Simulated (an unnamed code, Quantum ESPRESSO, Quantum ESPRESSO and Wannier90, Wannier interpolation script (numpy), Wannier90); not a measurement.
# Spin Hall response of NbH

Wanted: a Wannier model of NbH with spin–orbit coupling and its spin Hall conductivity.

Program: Quantum ESPRESSO and Wannier90. Level of theory: PBE, plane waves, spinors with spin–orbit coupling; Wannier interpolation. Results are calculated unless marked as measured.

This is a report of a sequence of runs, with most program output left out.

## (1) Starting point

The structure is tetragonal, space group I4/mmm (No. 139). Conventional cell: a = 3.214 Å, b = 3.214 Å, c = 3.969 Å, α = 90.00°, β = 90.00°, γ = 90.00°. Nearest to Nb lie 6 H at 1.98 to 2.27 Å. H has 6 Nb at 1.98 to 2.27 Å nearest. Farther neighbours are not listed.

The cell is taken from the Materials Project. The cell comes from a database of computed structures and need not be a phase that has been made.

## (2) Self-consistent run

Without spin–orbit coupling the spin Hall conductivity of a non-magnetic crystal vanishes, so the run uses two-component states. It also sets the energy scale for the windows of the Wannier step.

Input file scf.in:

```
&control
  calculation = 'scf', prefix = 'w', outdir = './tmp', pseudo_dir = './pseudo'
/
&system
  ibrav = 0, nat = 2, ntyp = 2
  ecutwfc = 56
  occupations = 'smearing', smearing = 'gauss', degauss = 0.009996
  nbnd = 31
  noncolin = .true., lspinorb = .true.
/
&electrons
  conv_thr = 1e-09, mixing_beta = 0.4, mixing_mode = 'plain', electron_maxstep = 100
/
CELL_PARAMETERS angstrom
 -1.60696400 1.60696400 1.98430100
 1.60696400 -1.60696400 1.98430100
 1.60696400 1.60696400 -1.98430100
ATOMIC_SPECIES
 Nb 1.0 Nb.upf
 H 1.0 H.upf
ATOMIC_POSITIONS crystal
 Nb 0.00000000 0.00000000 0.00000000
 H 0.50000000 0.50000000 0.00000000
K_POINTS automatic
 9 9 9 0 0 0
```

Launch:

```sh
$ OMP_NUM_THREADS=1 mpirun -n 2 pw.x -nk 2 -in scf.in > scf.out
```

Wall time 25 s (2 MPI ranks of Arm Neoverse V2, shared host); 49 s of CPU time.

Read from the output:

```
Fermi energy : 17.10 eV
```

The run, held to time reversal, converged; its Fermi energy lies at 17.10 eV on this program's zero.

## (3) Reference path

A path that lies mostly off the mesh serves as the test of the interpolation.

Input file bands.in:

```
&control
  calculation = 'bands', prefix = 'w', outdir = './tmp', pseudo_dir = './pseudo', verbosity = 'low'
/
&system
  ibrav = 0, nat = 2, ntyp = 2
  ecutwfc = 56
  occupations = 'smearing', smearing = 'gauss', degauss = 0.009996
  nbnd = 31
  noncolin = .true., lspinorb = .true.
/
&electrons
  conv_thr = 1e-09, mixing_beta = 0.4, mixing_mode = 'plain', electron_maxstep = 100, diago_full_acc = .true.
/
CELL_PARAMETERS angstrom
 -1.60696400 1.60696400 1.98430100
 1.60696400 -1.60696400 1.98430100
 1.60696400 1.60696400 -1.98430100
ATOMIC_SPECIES
 Nb 1.0 Nb.upf
 H 1.0 H.upf
ATOMIC_POSITIONS crystal
 Nb 0.00000000 0.00000000 0.00000000
 H 0.50000000 0.50000000 0.00000000
K_POINTS crystal_b
6
 0.00000000 0.00000000 0.00000000 10
 0.00000000 -0.00000000 0.50000000 10
 0.25000000 0.25000000 0.25000000 10
 0.00000000 0.50000000 -0.00000000 10
 0.00000000 0.00000000 0.00000000 10
 0.50000000 0.50000000 -0.50000000 10
```

Launch:

```sh
$ OMP_NUM_THREADS=1 mpirun -n 2 pw.x -nk 2 -in bands.in > bands.out
```

Run time: 14 s. Hardware: 2 MPI ranks; 28 s of CPU time.

## (4) States on the Wannier mesh

This interface needs every point of a uniform mesh, without symmetry, and many empty states for the outer window.

Input file nscf.in:

```
&control
  calculation = 'nscf', prefix = 'w', outdir = './tmp', pseudo_dir = './pseudo', verbosity = 'low'
/
&system
  ibrav = 0, nat = 2, ntyp = 2
  ecutwfc = 56
  occupations = 'smearing', smearing = 'gauss', degauss = 0.009996
  nbnd = 50
  noncolin = .true., lspinorb = .true.
  nosym = .true., noinv = .true.
/
&electrons
  conv_thr = 1e-09, mixing_beta = 0.4, mixing_mode = 'plain', electron_maxstep = 100, diago_full_acc = .true.
/
CELL_PARAMETERS angstrom
 -1.60696400 1.60696400 1.98430100
 1.60696400 -1.60696400 1.98430100
 1.60696400 1.60696400 -1.98430100
ATOMIC_SPECIES
 Nb 1.0 Nb.upf
 H 1.0 H.upf
ATOMIC_POSITIONS crystal
 Nb 0.00000000 0.00000000 0.00000000
 H 0.50000000 0.50000000 0.00000000
K_POINTS crystal
216
 0.0000000000 0.0000000000 0.0000000000 0.00462963
 0.0000000000 0.0000000000 0.1666666667 0.00462963
 0.0000000000 0.0000000000 0.3333333333 0.00462963
 ... (the rest of the uniform mesh)
```

Launch:

```sh
$ OMP_NUM_THREADS=1 mpirun -n 2 pw.x -nk 2 -in nscf.in > nscf.out
```

Wall time 2 min (2 MPI ranks); 3.9 min of CPU time.

## (5) Overlaps, projections and spin matrices

Overlaps between neighbouring points give spreads and the position operator; the spin matrices serve the spin current.

Input file pw2wan.in:

```
&inputpp
  outdir = './tmp', prefix = 'w', seedname = 'w'
  write_mmn = .true., write_amn = .true., write_spn = .true., spn_formatted = .true.
/
```

Launch:

```sh
$ OMP_NUM_THREADS=1 mpirun -n 2 pw2wannier90.x -in pw2wan.in > pw2wannier90.out
```

It took 36 s on 2 MPI ranks; 72 s of CPU time.

## (6) Wannier90

The subspace is chosen for smoothness across the zone with the frozen states kept; with no localisation steps the functions are the projections of the trial orbitals on that subspace.

Input file w.win:

```
num_wann = 20
num_bands = 42
exclude_bands = 1-8
dis_win_max = 53.48
dis_froz_max = 20.1
dis_num_iter = 40
dis_conv_tol = 1e-7
dis_mix_ratio = 0.8
num_iter = 0
conv_tol = 1e-6
conv_window = 4
num_print_cycles = 50
guiding_centres = true
spinors = true
spn_formatted = true
write_u_matrices = true
begin projections
f=0.000000,0.000000,0.000000:s;p;d
f=0.500000,0.500000,0.000000:s
end projections
begin unit_cell_cart
ang
 -1.60696400 1.60696400 1.98430100
 1.60696400 -1.60696400 1.98430100
 1.60696400 1.60696400 -1.98430100
end unit_cell_cart
begin atoms_frac
Nb 0.00000000 0.00000000 0.00000000
H 0.50000000 0.50000000 0.00000000
end atoms_frac
mp_grid = 6 6 6
begin kpoints
 0.0000000000 0.0000000000 0.0000000000
 0.0000000000 0.0000000000 0.1666666667
 0.0000000000 0.0000000000 0.3333333333
 ... (the rest of the uniform mesh)
end kpoints
```

Launch:

```sh
$ OMP_NUM_THREADS=1 mpirun -n 2 wannier90.x w > wannier90.out
```

Wannier90's subspace iteration was stopped at its cap, which is common practice; the check of the interpolation is the first test of the model.

Read from the output:

| Item | Value |
| --- | --- |
| gauge-invariant spread | 19.36 Å² |
| diagonal spread | 2.79e-4 Å² |
| off-diagonal spread | 13.30 Å² |
| total spread | 32.66 Å² |

## (7) Check of the interpolation

Before any sum the model is held against the path.

Input file w.win:

```
(the same file with)
geninterp = true
```

Launch:

```sh
$ OMP_NUM_THREADS=1 postw90.x w > geninterp.out
```

Wannier model against the run's bands. The electronic bands at the labelled points (eV, zero at the Fermi level; # counts the bands kept):

| point | #3 | #4 | #5 | #6 | #7 | #8 | #9 | #10 |
| --- | --- | --- | --- | --- | --- | --- | --- | --- |
| Γ | -0.74 | -0.74 | -0.67 | -0.67 | 0.65 | 0.65 | 0.95 | 0.95 |
| halfway | -2.17 | -2.17 | -0.94 | -0.94 | 1.22 | 1.22 | 1.64 | 1.64 |
| X | -3.25 | -3.25 | 1.31 | 1.31 | 3.10 | 3.10 | 3.68 | 3.68 |
| halfway | -2.90 | -2.90 | -0.09 | -0.09 | 2.43 | 2.43 | 3.69 | 3.69 |
| P | -1.85 | -1.85 | -1.78 | -1.78 | 1.05 | 1.05 | 3.70 | 3.70 |
| halfway | -3.19 | -3.19 | -1.54 | -1.54 | 0.62 | 0.62 | 3.18 | 3.18 |
| N | -4.34 | -4.34 | -1.57 | -1.57 | -0.06 | -0.06 | 3.23 | 3.23 |
| halfway | -1.85 | -1.85 | -0.86 | -0.86 | 0.51 | 0.51 | 1.71 | 1.71 |
| Γ | -0.74 | -0.74 | -0.67 | -0.67 | 0.65 | 0.65 | 0.95 | 0.95 |
| halfway | -1.95 | -1.95 | 0.29 | 0.29 | 0.62 | 0.62 | 0.70 | 0.70 |
| M | -3.63 | -3.63 | 3.67 | 3.67 | 3.76 | 3.76 | 4.25 | 4.25 |

The same for DFT:

| point | #3 | #4 | #5 | #6 | #7 | #8 | #9 | #10 |
| --- | --- | --- | --- | --- | --- | --- | --- | --- |
| Γ | -0.74 | -0.74 | -0.67 | -0.67 | 0.65 | 0.65 | 0.95 | 0.95 |
| X | -3.25 | -3.25 | 1.31 | 1.31 | 3.08 | 3.08 | 3.65 | 3.65 |
| P | -1.85 | -1.85 | -1.77 | -1.77 | 1.08 | 1.08 | 3.67 | 3.67 |
| N | -4.34 | -4.34 | -1.57 | -1.57 | -0.06 | -0.06 | 3.17 | 3.17 |
| Γ | -0.74 | -0.74 | -0.67 | -0.67 | 0.65 | 0.65 | 0.95 | 0.95 |
| M | -3.63 | -3.63 | 3.67 | 3.67 | 3.69 | 3.69 | 4.21 | 4.21 |

Read from the output:

```yaml
miss_along_the_path_near_the_fermi_energy_r_m_s: 0.0175 eV
miss_along_the_path_near_the_fermi_energy_largest: 0.0734 eV
```

## (8) Berry-phase sums

The spin Berry curvature peaks sharply where spin–orbit coupling splits states near the Fermi energy, so the sum is repeated on finer meshes, and a temperature smooths the occupation step.

A script takes Wannier90's subspace and gauge as they are, with no iterations of its own, and reads the exact spin matrices. Pairs of states closer than 0.02 eV are damped in the spin and orbital sums (the key broadening serves the optics alone). Meshes are rounded to multiples of the Wannier mesh, and the results are averaged over the point group, which imposes its zeros and equalities. The key l_leaves_out drops the listed p shells from the orbital operator. 

Input file berry.in:

```
seed = w
model = wannier90
reduce_mesh = true
fermi_energy = 17.09861
temperature = 100
threads = 2
electrons = 6
meshes = 30 30 30  72 72 72  102 102 102
outer_window = 7.32 53.48
frozen_window = 7.32 20.1
l_leaves_out = 2  # p shells of the metals
broadening = 0.1
```

Launch:

```sh
$ python berry.py berry.in
```

Run time: 52 s. Hardware: 2 threads; peak memory 0.4 GiB; 1.7 min of CPU time.

Counting electrons on the dense mesh moves the Fermi energy by +36 meV from the typed one; the mesh and smearing of the self-consistent run and the miss of the model all enter. All sums of the script use the moved value.

The model follows the run's bands within 1.5 eV of the Fermi energy to 18 meV r.m.s. and 73 meV at worst, inside the 50 and 400 meV that were set as limits.

On the meshes from coarse to fine the spin Hall component z:xy at 100 K reads -369, -368 and -371 (hbar/e) S/cm. The last step changes it by under 1 %, so at the Fermi energy the sum has settled for this model.

T = 100 K, mesh [102, 102, 102]. Spin Hall conductivity against shift of the Fermi energy, zero at the neutral filling; values in (hbar/e) S/cm:

| shift of the Fermi energy (eV) | z:xy | x:yz | y:zx |
| --- | --- | --- | --- |
| -1.50 | -73.5 | -93.1 | -91 |
| -1.40 | -71.7 | -110 | -109 |
| -1.35 | -70.8 | -156 | -156 |
| -1.25 | -82.7 | -95.6 | -94.7 |
| -1.20 | -89.2 | -92.8 | -91.8 |
| -1.10 | -107 | -105 | -103 |
| -1.00 | -134 | -126 | -124 |
| -0.95 | -154 | -141 | -138 |
| -0.85 | -223 | -183 | -177 |
| -0.75 | -446 | -261 | -244 |
| -0.70 | -526 | -340 | -316 |
| -0.60 | -466 | -619 | -597 |
| -0.55 | -469 | -721 | -701 |
| -0.45 | -618 | -809 | -798 |
| -0.35 | -792 | -893 | -897 |
| -0.30 | -801 | -879 | -893 |
| -0.20 | -674 | -804 | -838 |
| -0.10 | -487 | -745 | -783 |
| -0.05 | -423 | -677 | -713 |
| 0.00 | -371 | -598 | -634 |
| 0.05 | -318 | -498 | -534 |
| 0.10 | -263 | -446 | -482 |
| 0.20 | -190 | -365 | -392 |
| 0.30 | -179 | -302 | -316 |
| 0.35 | -192 | -272 | -281 |
| 0.45 | -239 | -234 | -243 |
| 0.55 | -301 | -213 | -198 |
| 0.60 | -396 | -208 | -191 |
| 0.70 | -632 | -274 | -260 |
| 0.75 | -600 | -250 | -237 |
| 0.85 | -272 | -192 | -169 |
| 0.95 | -174 | -160 | -130 |
| 1.00 | -144 | -149 | -120 |
| 1.10 | -102 | -143 | -112 |
| 1.20 | -67 | -148 | -118 |
| 1.25 | -51.1 | -160 | -135 |
| 1.35 | -17.6 | -291 | -257 |
| 1.40 | 12.1 | -394 | -362 |
| 1.50 | -25.1 | -251 | -217 |

Lorentzian half width 0.1 eV; sound only where both levels lie in the frozen window. Interband conductivity against photon energy:

| photon energy (eV) | Re xx = Re yy (S/cm) | Re zz (S/cm) |
| --- | --- | --- |
| 0.0000 | 1056 | 1026 |
| 0.2500 | 1988 | 1776 |
| 0.5000 | 3393 | 2575 |
| 0.7500 | 4069 | 3602 |
| 1.0000 | 3804 | 5349 |
| 1.2500 | 3851 | 7724 |
| 1.5000 | 3960 | 8652 |
| 1.7500 | 4206 | 8512 |
| 2.0000 | 4388 | 8261 |
| 2.2500 | 4931 | 8497 |
| 2.5000 | 5344 | 6812 |
| 2.7500 | 5035 | 5932 |
| 3.0000 | 4998 | 6015 |
| 3.2500 | 4991 | 6237 |
| 3.5000 | 5216 | 6235 |
| 3.7500 | 5745 | 6355 |
| 4.0000 | 5989 | 6587 |
| 4.2500 | 6577 | 7171 |
| 4.5000 | 7093 | 7606 |
| 4.7500 | 6064 | 6241 |
| 5.0000 | 4323 | 4287 |
| 5.2500 | 3988 | 4100 |
| 5.5000 | 4220 | 4476 |
| 5.7500 | 4636 | 5077 |
| 6.0000 | 4351 | 5633 |

## (9) Spin Hall conductivity by postw90

postw90 gives one component by its own formula, as a check of size and sign.

Input file w.win:

```
(the same file with)
berry = true
berry_task = shc
shc_method = qiao
berry_kmesh = 24 24 24
shc_alpha = 1
shc_beta = 2
shc_gamma = 3
kubo_adpt_smr = false
kubo_smr_fixed_en_width = 0.1
fermi_energy_min = 16.0986
fermi_energy_max = 18.0986
fermi_energy_step = 0.1
```

Launch:

```sh
$ OMP_NUM_THREADS=1 mpirun -n 2 postw90.x w > shc.out
```

T = 0 K, mesh [24, 24, 24]. The spin Hall conductivity, z:xy by shift of the Fermi energy, zero at the Fermi energy typed for the model:

| shift of the Fermi energy (eV) | spin Hall conductivity, z:xy ((hbar/e) S/cm) |
| --- | --- |
| -1.000 | -120 |
| -0.900 | -161 |
| -0.800 | -226 |
| -0.700 | -374 |
| -0.600 | -428 |
| -0.500 | -503 |
| -0.400 | -693 |
| -0.300 | -867 |
| -0.200 | -1060 |
| -0.100 | -481 |
| 0.000 | -402 |
| 0.100 | -288 |
| 0.200 | -190 |
| 0.300 | -176 |
| 0.400 | -180 |
| 0.500 | -266 |
| 0.600 | -315 |
| 0.700 | -465 |
| 0.800 | -594 |
| 0.900 | -195 |
| 1.000 | -146 |

The scan is centred on the Fermi energy typed for the model. At zero temperature and on this coarse mesh it is a rough check: at zero shift it gives -402, and the dense sum at 100 K gave -371 for this component, at a Fermi energy moved by +36 meV. The two also damp close pairs of states differently (0.1 and 0.02 eV), which matters where spin–orbit splittings are that small.

## (10) Size in conductance quanta

The volume an atom is 10.25 Å³, and its cube root, d = 2.17 Å, serves as a length scale. One conductance quantum over that length gives (e²/h)/d = 3.874×10⁻⁵ S / 2.17×10⁻⁸ cm = 1785 S/cm. The computed -371 (ħ/e) × S/cm is -0.21 of that. For a sample with a resistivity of 50 μΩ cm (σ = 2×10⁴ S/cm, a value assumed for the example) the spin Hall angle, θ = (2e/ħ) σ_s/σ, would be 2 × -371/20000 = -3.7 %; authors who leave out the factor 2 quote half of that.

## (11) Summary of results

| Property | Result |
| --- | --- |
| spin Hall conductivity z:xy (spin:current,field) at 100 K | -371 (hbar/e) S/cm |
| Wannier functions | 20, miss along the path 18 meV r.m.s. near the Fermi energy |

**Reading.** The spin Hall conductivity z:xy is -371 (hbar/e) S/cm. Within ±1.0 eV this spin Hall component is largest in size, about -801, with the Fermi energy shifted by -0.30 eV; away from zero shift the mesh wasn't checked. The largest component of the tensor is another one, x:zy with 634 on the last mesh and 628 on the one before. Only the intrinsic part is computed; wherever there are carriers, scattering adds side-jump and skew parts of either sign. The cell comes from a database of computed structures and need not be a phase that has been made.

[Logs and program files are shortened in this print: banners, set-up blocks, solver, clock and traceback lines can be left out without a mark of their own.]

[Logs are printed without paths, hosts, clocks, repeated set-up lines and the standing remarks that a program may print on its own settings, such as how far it seeks lower states.]

[Hosts, paths, dates, database ids (printed as entryN), source tags and the programs' standing remarks are cut or masked in the printed files.]

[Where a cell is said to come from a database of computed structures, the database is the Materials Project.]

[Lattice constants of own cells that a recipe calls measured were typed without a cited source.]

[This study's Quantum ESPRESSO runs used version 7.5.]
